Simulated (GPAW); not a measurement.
# Cu K-edge XANES of Cu2GeS3 (Cc)

What does one-electron theory with a core hole give for the Cu K edge of Cu2GeS3 (Cc)?

Main program and level: GPAW 26.7.0; X-ray absorption from dipole matrix elements to empty bands, plane-wave PAW LDA.

### 1. Starting point

It takes space group Cc (No. 9, monoclinic). Conventional cell: a = 6.418 Å, b = 11.203 Å, c = 6.440 Å, α = 90.00°, β = 109.07°, γ = 90.00°. Nearest to Ge lie 4 S at 2.21 to 2.35 Å. Nearest to Cu lie 4 S at 2.27 to 2.30 Å. Nearest to Cu lie 4 S at 2.28 to 2.31 Å. S has 2 Cu at 2.30 to 2.31 Å and 2 Ge at 2.32 to 2.35 Å nearest. Nearest to S lie 1 Ge at 2.21 Å and 3 Cu at 2.27 to 2.28 Å. Nearest to S lie 1 Ge at 2.21 Å and 3 Cu at 2.27 to 2.28 Å. Farther neighbours and most contacts between anions are not listed.

### 2. Ground state of the crystal

The ground state comes first: it tells whether the system has a gap, which decides how the excited electron is treated.

Contents of scf.py:

```python
import numpy as np
from ase import Atoms
from ase.parallel import parprint, paropen
from gpaw import GPAW, PW, FermiDirac, Mixer, MixerDif, setup_paths
from gpaw.test import gen
setup_paths.insert(0, '.')
gen('Cu', name='nch1s', xcname='LDA', corehole=(1, 0, 0), write_xml=True)
from gpaw.mpi import world
world.barrier()

atoms = Atoms('Ge2Cu4S6',
    cell=[[3.20889005, -5.60146578, 0],
     [3.20889005, 5.60146578, 0],
     [-2.10433514, 0, 6.08623479]],
    scaled_positions=[[0.72358907, 0.54871882, 0.37919192],
     [0.54871882, 0.72358907, 0.87919192],
     [0.37284027, 0.86894835, 0.36024284],
     [0.03059565, 0.20058297, 0.36002952],
     [0.86894835, 0.37284027, 0.86024284],
     [0.20058297, 0.03059565, 0.86002952],
     [0.41344061, 0.57796992, 0.4935472],
     [0.57796992, 0.41344061, 0.9935472],
     [0.91580379, 0.08466488, 0.98477142],
     [0.08466488, 0.91580379, 0.48477142],
     [0.25028768, 0.74456001, 0.9872171],
     [0.74456001, 0.25028768, 0.4872171]],
    pbc=True)
atoms.calc = calc = GPAW(legacy_gpaw=True, mode=PW(430), xc='LDA', setups={2: 'nch1s'},
    kpts={'size': (3, 3, 3), 'gamma': True}, occupations=FermiDirac(0.05),
    charge=0, mixer=Mixer(0.1, 5, 50), maxiter=150,
    convergence={'density': 0.0001}, txt='scf.txt')
energy = atoms.get_potential_energy() + calc.get_reference_energy()
ef = calc.get_fermi_level()
out = dict(energy=energy, fermi=ef, forces=atoms.get_forces().tolist())
parprint(f'all-electron energy {energy:.4f} eV, Fermi level {ef:.4f} eV')
ev = np.array([[calc.get_eigenvalues(k, s) for k in range(len(calc.get_ibz_k_points()))] for s in range(calc.get_number_of_spins())])
out['homo'], out['lumo'], out['counts'] = ev[ev < ef].max(), ev[ev > ef].min(), sorted(set((ev < ef).sum((0, 2)).tolist()))
out['filled'] = (ev[:, 0] < ef).sum(1).tolist()
import json
with paropen('out.json', 'w') as f:
    json.dump(out, f)
```

Started as:

```sh
OMP_NUM_THREADS=1 mpirun -n 4 gpaw python scf.py
```

Numbers of over 12 decimals in the logs are rounded to 6 here.

Output:

```text
Input parameters:
  convergence: {density: 0.0001}
  kpts: {gamma: True,
         size: (3, 3, 3)}
  maxiter: 150
  mixer: {backend: pulay,
          beta: 0.1,
          method: separate,
          nmaxold: 5,
          weight: 50}
  mode: {ecut: 430.0,
         name: pw}
  occupations: {fixmagmom: False,
                name: fermi-dirac,
                width: 0.05}
  setups: {2: nch1s}

Initialize ...

[... PAW data sets ...]

Reference energy: -358787.527284  # eV

Spin-paired calculation

[... convergence settings ...]
Symmetries present (total): 1
  [... symmetry matrices ...]

27 k-points: 3 x 3 x 3 Monkhorst-Pack grid
14 k-points in the irreducible part of the Brillouin zone
       k-points in crystal coordinates                weights
   0:     0.00000000    0.00000000    0.00000000          1/27
   1:     0.00000000    0.00000000    0.33333333          2/27
   2:     0.00000000    0.33333333   -0.33333333          2/27
   3:     0.00000000    0.33333333    0.00000000          2/27
   4:     0.00000000    0.33333333    0.33333333          2/27
   5:     0.33333333   -0.33333333   -0.33333333          2/27
   6:     0.33333333   -0.33333333    0.00000000          2/27
   7:     0.33333333   -0.33333333    0.33333333          2/27
   8:     0.33333333    0.00000000   -0.33333333          2/27
   9:     0.33333333    0.00000000    0.00000000          2/27
          ...
  13:     0.33333333    0.33333333    0.33333333          2/27

Wave functions: Plane wave expansion
  Cutoff energy: 430.000 eV
  Number of coefficients (min, max): 4403, 4452
  Pulay-stress correction: 0.000000 eV/Ang^3 (de/decut=0.000000)
  Using FFTW library
  Wavefunction extrapolation:
    Improved wavefunction reuse through dual PAW basis

Occupation numbers: Fermi-Dirac:
  width: 0.0500  # eV

Eigensolver
   Davidson(niter=2)

Densities:
  Coarse grid: 32*32*32 grid
  Fine grid: 64*64*64 grid
  Total Charge: 0.000000

Density mixing:
  Method: separate
  Backend: pulay
  Linear mixing parameter: 0.1
  old densities: 5
  Width of damping distribution: 1.1
  Damping of long wavelength oscillations: 50

[... Hamiltonian set-up ...]
Number of atoms: 12
Number of atomic orbitals: 68
Number of bands in calculation: 57
Number of valence electrons: 88
Bands to converge: occupied

... initialized

Initializing position-dependent things.

Density initialized from atomic densities
Creating initial wave functions:
  57 bands from LCAO basis set

                 S

               S   Ge
         Cu          S
             S   Cu
                   S  Cu
             Cu
                S   Ge

Atomic positions and initial magnetic moments

Positions:
   0 Ge     3.284749   -0.979530    2.307851    ( 0.0000,  0.0000,  0.0000)
   1 Ge     2.232582    0.979530    5.350968    ( 0.0000,  0.0000,  0.0000)
   2 Cu     3.226691    2.778932    2.192523    ( 0.0000,  0.0000,  0.0000)
   3 Cu    -0.015796    0.952178    2.191224    ( 0.0000,  0.0000,  0.0000)
   4 Cu     2.174524   -2.778932    5.235640    ( 0.0000,  0.0000,  0.0000)
   5 Cu    -1.067964   -0.952178    5.234342    ( 0.0000,  0.0000,  0.0000)
   6 S      2.142739    0.921605    3.003844    ( 0.0000,  0.0000,  0.0000)
   7 S      1.090571   -0.921605    6.046962    ( 0.0000,  0.0000,  0.0000)
   8 S      1.138105   -4.655596    5.993550    ( 0.0000,  0.0000,  0.0000)
   9 S      2.190272    4.655596    2.950433    ( 0.0000,  0.0000,  0.0000)
  10 S      1.114921    2.768650    6.008435    ( 0.0000,  0.0000,  0.0000)
  11 S      2.167089   -2.768650    2.965318    ( 0.0000,  0.0000,  0.0000)

Unit cell:
           periodic     x           y           z      points  spacing
  1. axis:    yes    3.208890   -5.601466    0.000000    32     0.1667
  2. axis:    yes    3.208890    5.601466    0.000000    32     0.1667
  3. axis:    yes   -2.104335    0.000000    6.086235    32     0.1902

  Lengths:   6.455493   6.455493   6.439758
  Angles:   99.348069  99.348069 120.386131

Effective grid spacing dv^(1/3) = 0.1883

iter:   1   -64.196331
iter:   2   -62.506128   -0.83  -1.23
iter:   3   -61.531832   -1.19  -1.26
iter:   4   -61.278475   -2.10  -1.37
iter:   5   -61.134126   -2.15  -1.51
iter:   6   -61.126503   -2.03  -1.78
iter:   7   -61.076530   -2.30  -2.11
iter:   8   -61.065820   -3.11  -2.46
iter:   9   -61.063258c  -4.06  -2.70
iter:  10   -61.063152c  -4.72  -3.13
iter:  11   -61.063096c  -5.72  -3.21
iter:  12   -61.063055c  -5.43  -3.31
iter:  13   -61.063050c  -6.08  -3.47
iter:  14   -61.063040c  -6.49  -3.53
iter:  15   -61.063047c  -6.34  -3.88
iter:  16   -61.063046c  -6.88  -4.15c
iter:  17   -61.063039c  -7.10  -4.44c
iter:  18   -61.063039c  -8.18c -4.80c

Converged after 18 iterations.

Dipole moment: (-8.889559, -0.000000, 22.186612) |e|*Ang

Energy contributions relative to reference atoms: (reference = -358787.527284)

Kinetic:        +24.341752
Potential:      -29.173377
External:        +0.000000
XC:             -56.812811
Entropy (-ST):   -0.005425
Local:           +0.584110
SIC:             +0.000000
--------------------------
Free energy:    -61.065752
Extrapolated:   -61.063039

Showing only first 2 kpts
 Kpt  Band  Eigenvalues  Occupancy
  0    42      5.71423    1.92575
  0    43      5.76827    1.79590
  0    44      5.93903    0.44870
  0    45      6.67529    0.00000

  1    42      5.45214    1.99959
  1    43      5.51344    1.99861
  1    44      6.66255    0.00000
  1    45      6.73696    0.00000

Fermi level: 5.87701

Gap: 0.171 eV
Transition (v -> c):
  (s=0, k=0, n=43, [0.00, 0.00, 0.00]) -> (s=0, k=0, n=44, [0.00, 0.00, 0.00])
No difference between direct/indirect transitions

Forces in eV/Ang:
  0 Ge   -0.04995    0.08236   -0.06592
  1 Ge   -0.04995   -0.08236   -0.06592
  2 Cu    0.01385   -0.00271    0.00125
  3 Cu   -0.01138   -0.01577    0.00318
  4 Cu    0.01385    0.00271    0.00125
  5 Cu   -0.01138    0.01577    0.00318
  6 S    -0.11479    0.21262   -0.16960
  7 S    -0.11479   -0.21262   -0.16960
  8 S     0.33958   -0.00029    0.11962
  9 S     0.33958    0.00029    0.11962
 10 S    -0.17746    0.30674    0.11127
 11 S    -0.17746   -0.30674    0.11127
Scalar-relativistic atomic LDA calculation for Cu (Copper, Z=29)
Core hole in 1s state (1s occupation: 2.0)
600 radial gridpoints.
|------------------------------------------------|
|------------------------------------------------|
[... the atom generator's iteration count ...]

Energy contributions:
-------------------------
Kinetic:    +1675.285700
XC:           -64.895881
Potential:  -3262.312180
-------------------------
Total:      -1651.922361

state      eigenvalue         ekin         rmax
-----------------------------------------------
1s^2.0 :  -324.467727   418.664247        0.034
2s^2.0 :   -38.956231    78.634526        0.197
2p^6.0 :   -33.679353    76.825479        0.158
3s^2.0 :    -4.193271    17.288793        0.614
3p^6.0 :    -2.647366    15.189343        0.619
3d^10.0:    -0.195673     9.285239        0.600
4s^1.0 :    -0.178486     1.169252        2.257
4p^0.0 :    -0.028757     0.396770        3.504
-----------------------------------------------
(units: Bohr and Hartree)

Generating PAW setup
Kinetic energy of the core from tauc = 1596.294566
Cutoffs:
rc(s)=2.200
rc(p)=2.200
rc(d)=2.000
rc(vbar)=1.800
rc(comp)=2.000
rc(nct)=2.200

Kinetic energy of the core states: 1581.264061
Charge: 0.0
Core electrons: 18.0
Valence electrons: 11.0
Pseudo-core charge: 0.387458
Shape function alpha=2.500
Pseudo-electron charge 4.216968
state    eigenvalue         norm
--------------------------------
4s(1) :    -0.178486     1.057125
*s    :     0.821514
4p(0) :    -0.028757     1.001617
*p    :     0.971243
3d(10):    -0.195673     0.277238
*d    :     0.804327
--------------------------------

Diagonalizing with gridspacing h=0.050

state   all-electron     PAW
-------------------------------
4s:      -0.178486    -0.178572
4p:      -0.028757    -0.028678
3d:      -0.195673    -0.196155
*f:                    0.071609
-------------------------------
all-electron energy -358848.5903 eV, Fermi level 5.8770 eV
```

Elapsed: 26 s, on 4 MPI ranks of Arm Neoverse V2, shared host; peak memory 0.27 GiB; 1.7 min of CPU time.

The mesh shows a gap of only 0.17 eV, so the system is treated as a metal and the core electron is put at the Fermi level (neutral cell).

### 3. Cell without a hole, the energy reference

The photon energy needs a difference of total energies, so the cell and mesh of the coming hole run are first run without a hole.

This run holds the same structure in another cell (a 6.455 → 6.418 Å, b 6.455 → 6.440 Å, c 6.440 → 6.455 Å, β 99.3 → 60.2°, γ 120.4 → 109.1°).

Contents of scf.py:

```python
import numpy as np
from ase import Atoms
from ase.parallel import parprint, paropen
from gpaw import GPAW, PW, FermiDirac, Mixer, MixerDif, setup_paths
from gpaw.test import gen
setup_paths.insert(0, '.')
gen('Cu', name='nch1s', xcname='LDA', corehole=(1, 0, 0), write_xml=True)
from gpaw.mpi import world
world.barrier()

atoms = Atoms('Ge2Cu4S6',
    cell=[[6.4177801, 0, 0],
     [-2.10433514, 0, 6.08623479],
     [3.20889005, -5.60146578, 0]],
    scaled_positions=[[0.54871882, 0.37919192, 0.17487025],
     [0.72358907, 0.87919192, 0.82512975],
     [0.86894835, 0.36024284, 0.50389192],
     [0.20058297, 0.36002952, 0.83001268],
     [0.37284027, 0.86024284, 0.49610808],
     [0.03059565, 0.86002952, 0.16998732],
     [0.57796992, 0.4935472, 0.83547069],
     [0.41344061, 0.9935472, 0.16452931],
     [0.08466488, 0.98477142, 0.83113891],
     [0.91580379, 0.48477142, 0.16886109],
     [0.74456001, 0.9872171, 0.50572767],
     [0.25028768, 0.4872171, 0.49427233]],
    pbc=True)
atoms.calc = calc = GPAW(legacy_gpaw=True, mode=PW(430), xc='LDA', setups={2: 'nch1s'},
    kpts={'size': (3, 3, 3), 'gamma': True}, occupations=FermiDirac(0.1),
    charge=0, mixer=Mixer(0.1, 5, 50), maxiter=150,
    convergence={'density': 0.0001}, txt='scf.txt')
energy = atoms.get_potential_energy() + calc.get_reference_energy()
ef = calc.get_fermi_level()
out = dict(energy=energy, fermi=ef, forces=atoms.get_forces().tolist())
parprint(f'all-electron energy {energy:.4f} eV, Fermi level {ef:.4f} eV')
ev = np.array([[calc.get_eigenvalues(k, s) for k in range(len(calc.get_ibz_k_points()))] for s in range(calc.get_number_of_spins())])
out['homo'], out['lumo'], out['counts'] = ev[ev < ef].max(), ev[ev > ef].min(), sorted(set((ev < ef).sum((0, 2)).tolist()))
out['filled'] = (ev[:, 0] < ef).sum(1).tolist()
import json
with paropen('out.json', 'w') as f:
    json.dump(out, f)
```

Output:

```text
Input parameters:
  convergence: {density: 0.0001}
  kpts: {gamma: True,
         size: (3, 3, 3)}
  maxiter: 150
  mixer: {backend: pulay,
          beta: 0.1,
          method: separate,
          nmaxold: 5,
          weight: 50}
  mode: {ecut: 430.0,
         name: pw}
  occupations: {fixmagmom: False,
                name: fermi-dirac,
                width: 0.1}
  setups: {2: nch1s}

Initialize ...

[...]
*s    :     0.821514
4p(0) :    -0.028757     1.001617
*p    :     0.971243
3d(10):    -0.195673     0.277238
*d    :     0.804327
--------------------------------

Diagonalizing with gridspacing h=0.050

state   all-electron     PAW
-------------------------------
4s:      -0.178486    -0.178572
4p:      -0.028757    -0.028678
3d:      -0.195673    -0.196155
*f:                    0.071609
-------------------------------
all-electron energy -358848.5887 eV, Fermi level 5.9478 eV
[key lines of the parts left out:]
Converged after 16 iterations.
Dipole moment: (-8.889579, 0.000000, 22.185208) |e|*Ang
Free energy:    -61.075049
Fermi level: 5.94779
```

It took 23 s on 4 MPI ranks; peak memory 0.27 GiB.

Reference energy: -358848.589 eV with the cores included.

(Continued in part 2 of 3.)

[Banner, clock and machine lines of the logs are left out without a mark of their own.]

[Logs are printed without paths, hosts, clocks, repeated set-up lines and the standing remarks that a program may print on its own settings, such as how far it seeks lower states.]

[Hosts, paths, dates, database ids (printed as entryN), source tags and the programs' standing remarks are cut or masked in the printed files.]

[Lists of maxima count a maximum above −3 eV only where it reaches 4 % of the highest in the window and stands out from its surroundings by 2 % of it (1.5 % where it reaches 55 %); shoulders and weaker maxima are passed over, and of the rest the first, up to two pre-edge ones and the few strongest are named.]
